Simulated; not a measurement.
# Bands by layer and vacuum level of the (211) face of fcc Ca (16-atom slab)

Wanted: the bands by layer, the work function or ionisation potential, and valence spectra of the (211) face of fcc Ca (16-atom slab).

Program: an electronic-structure code. Level of theory: DFT, PBE, plane-wave PAW, default files, scalar-relativistic, in the first sound run; inputs show where later runs differ. Results are calculated unless marked as measured.

This is a report of a sequence of runs, with most program output left out.

## (1) Set-up

Symmetry: Fm-3m, No. 225, cubic system. Conventional cell: a = 5.588 Å, b = 5.588 Å, c = 5.588 Å, α = 90.00°, β = 90.00°, γ = 90.00°. Nearest to Ca lie 12 Ca at 3.95 Å.

## (2) The crystal that the slab is cut from

The crystal itself, as given and without relaxation, is the reference for what the surface changes.

input.yaml reads:

```yaml
crystal:
  lattice:
    - [0.0, 2.7942, 2.7942]
    - [2.7942, 0.0, 2.7942]
    - [2.7942, 2.7942, 0.0]
  atoms:
    - { symbol: Ca, position: [0.0, 0.0, 0.0] }
kpoints:
  mp_grid: { grid: [12, 12, 12] }
scf:
  occupations: { method: fermi_dirac, width: 0.05 }
  n_extra_bands: 12
hamiltonian:
  xc: pbe
  pseudopotentials: { kind: paw }
output:
  forces: true
  stress: true
  dos:
    projected: true
    de: 0.05
    e_range: [-30, 12]
    nscf_kmesh: { grid: [18, 18, 18] }
```

The run is started by

```sh
dft run input.yaml --threads 4 --pin off --max-ram 14336MiB --backend cpu --events-out ev --progress --plain --runs-dir out
```

Wall time 2.1 s (4 threads of Arm Neoverse V2, shared host); peak memory 0.31 GiB; 6.3 s of CPU time.

Numbers from this step:

```
free energy                                    : -1816.8620 eV
energy at zero smearing                        : -1816.8559 eV
smearing term TS                               : 0.01219 eV
Fermi energy                                   : 4.714 eV
symmetry operations                            : 48
pressure                                       : -0.5473 GPa
zero of energy                                 : Fermi level
share of occupied states in no projected shell : 0.0633 of the occupied states in the window
DOS at the Fermi level                         : 1.498 states/eV/cell
```

Simulated valence spectra by photon energy, shown to 13 eV, since a deeper line would dwarf them at some energies; the 100 % can be that line's tail at the edge; this run's widths, added to any smearing of the DOS itself: Gaussian 0.35 eV, Lorentzian 0.1 eV plus 0.05 an eV of depth. Intensity against binding energy, zero at the Fermi level; values in % of the maximum within 13 eV:

```csv
binding energy (eV),21.2 eV,60 eV,1486.7 eV,5950 eV,9251.7 eV
-1.0,1.08,1.19,3.77,2.18,1.94
-0.5,3.95,4.06,5.83,3.86,3.60
0.0,79.4,79.2,42.5,30.8,30.1
0.5,61.4,62.6,92.4,87.5,87.2
1.0,29.5,31.4,98.2,98.9,99.0
1.5,13.2,15.0,81.8,83.8,83.8
2.0,6.44,8.01,67.9,69.9,69.8
2.5,3.46,4.78,55.1,56.4,56.3
3.0,2.00,3.04,42.3,42.8,42.6
3.5,1.12,1.83,28.0,27.5,27.2
4.0,0.437,0.755,11.4,9.52,9.17
4.5,0.197,0.386,5.84,3.41,3.00
5.0,0.135,0.311,5.10,2.47,2.04
5.5,0.102,0.279,4.97,2.16,1.70
6.0,0.0809,0.263,5.03,2.04,1.55
6.5,0.0661,0.256,5.19,2.00,1.49
7.0,0.0552,0.255,5.41,2.02,1.47
7.5,0.0469,0.258,5.69,2.07,1.49
8.0,0.0403,0.264,6.01,2.15,1.53
8.5,0.0351,0.273,6.38,2.25,1.58
9.0,0.0308,0.285,6.81,2.37,1.66
9.5,0.0273,0.300,7.29,2.52,1.75
10.0,0.0244,0.318,7.83,2.69,1.86
10.5,0.0219,0.339,8.44,2.88,1.99
11.0,0.0198,0.363,9.13,3.11,2.14
11.5,-,0.391,9.92,3.36,2.31
12.0,-,0.424,10.8,3.66,2.50
12.5,-,0.461,11.9,4.00,2.73
```

The spectra weight each projected shell by its atomic cross section (Dirac–Hartree–Slater) and angular factor, for unpolarised light with the analyser at 54.7° from the beam. Broadening, on top of any smearing of the DOS itself: a Gaussian of 0.35 eV and a Lorentzian of 0.1 eV plus 0.05 times the binding energy (full widths), Fermi edge at 77 K. Curves are cut 10 eV under the photon energy, above any shell that the free atom's threshold puts out of reach, or at the lower edge of the window: 11.2 eV at 21.2 eV, 24.6 eV at 60 eV, 24.6 eV at 1486.7 eV, 24.6 eV at 5950 eV and 24.6 eV at 9251.7 eV. Dipole terms alone, which is rough above 3 keV; no background, satellites or final-state effects.

Share of each shell in the spectrum's area (%), by photon energy:

```csv
shell,21.2 eV,60 eV,1486.7 eV,5950 eV,9251.7 eV
Ca 4s,7.0,3.7,3.6,10.8,15.2
Ca 3p,0.0,69.6,96.2,89.2,84.8
Ca 3d*,93.0,26.7,0.2,0.0,0.0
```

At the Fermi level the DOS is 1.50 states/eV a cell.

## (3) Relaxing the atoms

System of this step: Ca. The cell holds 16 atoms: 16 Ca. Cell: a = 3.952 Å, b = 12.496 Å, c = 31.111 Å, α = 90.0°, β = 90.0°, γ = 129.2°. It derives from Ca. How the cell was made: stoichiometric; both faces alike. Regions: L1, 1 atom (1 Ca); L2, 1 atom (1 Ca); L3, 1 atom (1 Ca); mid, 4 atoms (4 Ca); rest, 9 atoms (9 Ca). Vacuum lies along c.

The cut or typed positions aren't at rest, and spectra shift with geometry, so the relaxation comes first. 6 atoms are held to stand for the bulk.

input.yaml reads:

```yaml
crystal:
  lattice:
    - [3.951595536, 0.0, 0.0]
    - [-7.903191072, 9.679392733, 0.0]
    - [0.0, 0.0, 31.1109105982]
  atoms:
    - { symbol: Ca, position: [0.041666667, 0.020833333, 0.77499855] }
    - { symbol: Ca, position: [0.875, 0.6875, 0.738332077] }
    - { symbol: Ca, position: [0.708333333, 0.354166667, 0.701665603] }
    - { symbol: Ca, position: [0.541666667, 0.020833333, 0.66499913] }
    - { symbol: Ca, position: [0.375, 0.6875, 0.628332657] }
    - { symbol: Ca, position: [0.208333333, 0.354166667, 0.591666183] }
    - { symbol: Ca, position: [0.041666667, 0.020833333, 0.55499971] }
    - { symbol: Ca, position: [0.875, 0.6875, 0.518333237] }
    - { symbol: Ca, position: [0.708333333, 0.354166667, 0.481666763] }
    - { symbol: Ca, position: [0.541666667, 0.020833333, 0.44500029] }
    - { symbol: Ca, position: [0.375, 0.6875, 0.408333817] }
    - { symbol: Ca, position: [0.208333333, 0.354166667, 0.371667343] }
    - { symbol: Ca, position: [0.041666667, 0.020833333, 0.33500087] }
    - { symbol: Ca, position: [0.875, 0.6875, 0.298334397] }
    - { symbol: Ca, position: [0.708333333, 0.354166667, 0.261667923] }
    - { symbol: Ca, position: [0.541666667, 0.020833333, 0.22500145] }
kpoints:
  mp_grid: { grid: [10, 10, 1] }
scf:
  occupations: { method: fermi_dirac, width: 0.05 }
  n_extra_bands: 13
hamiltonian:
  xc: pbe
  pseudopotentials: { kind: paw }
output:
  forces: true
  write_potential: true
  volumetric_format: []
relax:
  f_tol: 0.03
  max_steps: 45
  constraints: [{ sites: [5, 6, 7, 8, 9, 10] }]
```

It took 5.1 min on 4 threads; peak memory 4 GiB; 20 min of CPU time.

The steps of the relaxation:

```csv
step,energy less that of the first step (eV),largest force component (eV/Å)
1,0.0000,0.1961
2,-0.0423,0.1221
3,-0.0617,0.0269
4,-0.0617,0.0269
5,-0.0636,0.0107
```

The run keeps the 4 symmetry operations that it works with, so distortions that break them were not tested.

The atoms that moved most (Å):

```csv
atom,dx,dy,dz,length
Ca1,0.000,0.017,-0.264,0.265
Ca16,0.000,-0.017,0.264,0.265
Ca15,0.000,-0.047,0.151,0.158
Ca2,0.000,0.047,-0.151,0.158
Ca3,0.000,-0.001,-0.096,0.096
Ca14,0.000,0.001,0.096,0.096
Ca13,0.000,0.006,0.067,0.067
Ca4,0.000,-0.006,-0.067,0.067
```

This step gave:

| Item | Value |
| --- | --- |
| free energy | -29067.3780 eV |
| energy at zero smearing | -29067.2860 eV |
| smearing term TS | 0.1840 eV |
| Fermi energy | 1.710 eV |
| symmetry operations | 4 |
| work function, upper face | 2.774 eV |
| work function, lower face | 2.774 eV |

The relaxation ends 4.0 meV an atom lower, with a largest force component of 0.011 eV/Å on the free atoms.

(Continued in part 2 of 3.)

[Logs are printed without paths, hosts, clocks, repeated set-up lines and the standing remarks that a program may print on its own settings, such as how far it seeks lower states.]

[Hosts, paths, dates, database ids (printed as entryN), source tags and the programs' standing remarks are cut or masked in the printed files.]

[Maps of the electrostatic potential energy from the program leave out the sawtooth potential of an applied field or a dipole correction, so their vacuum need not be flat; work functions include it.]
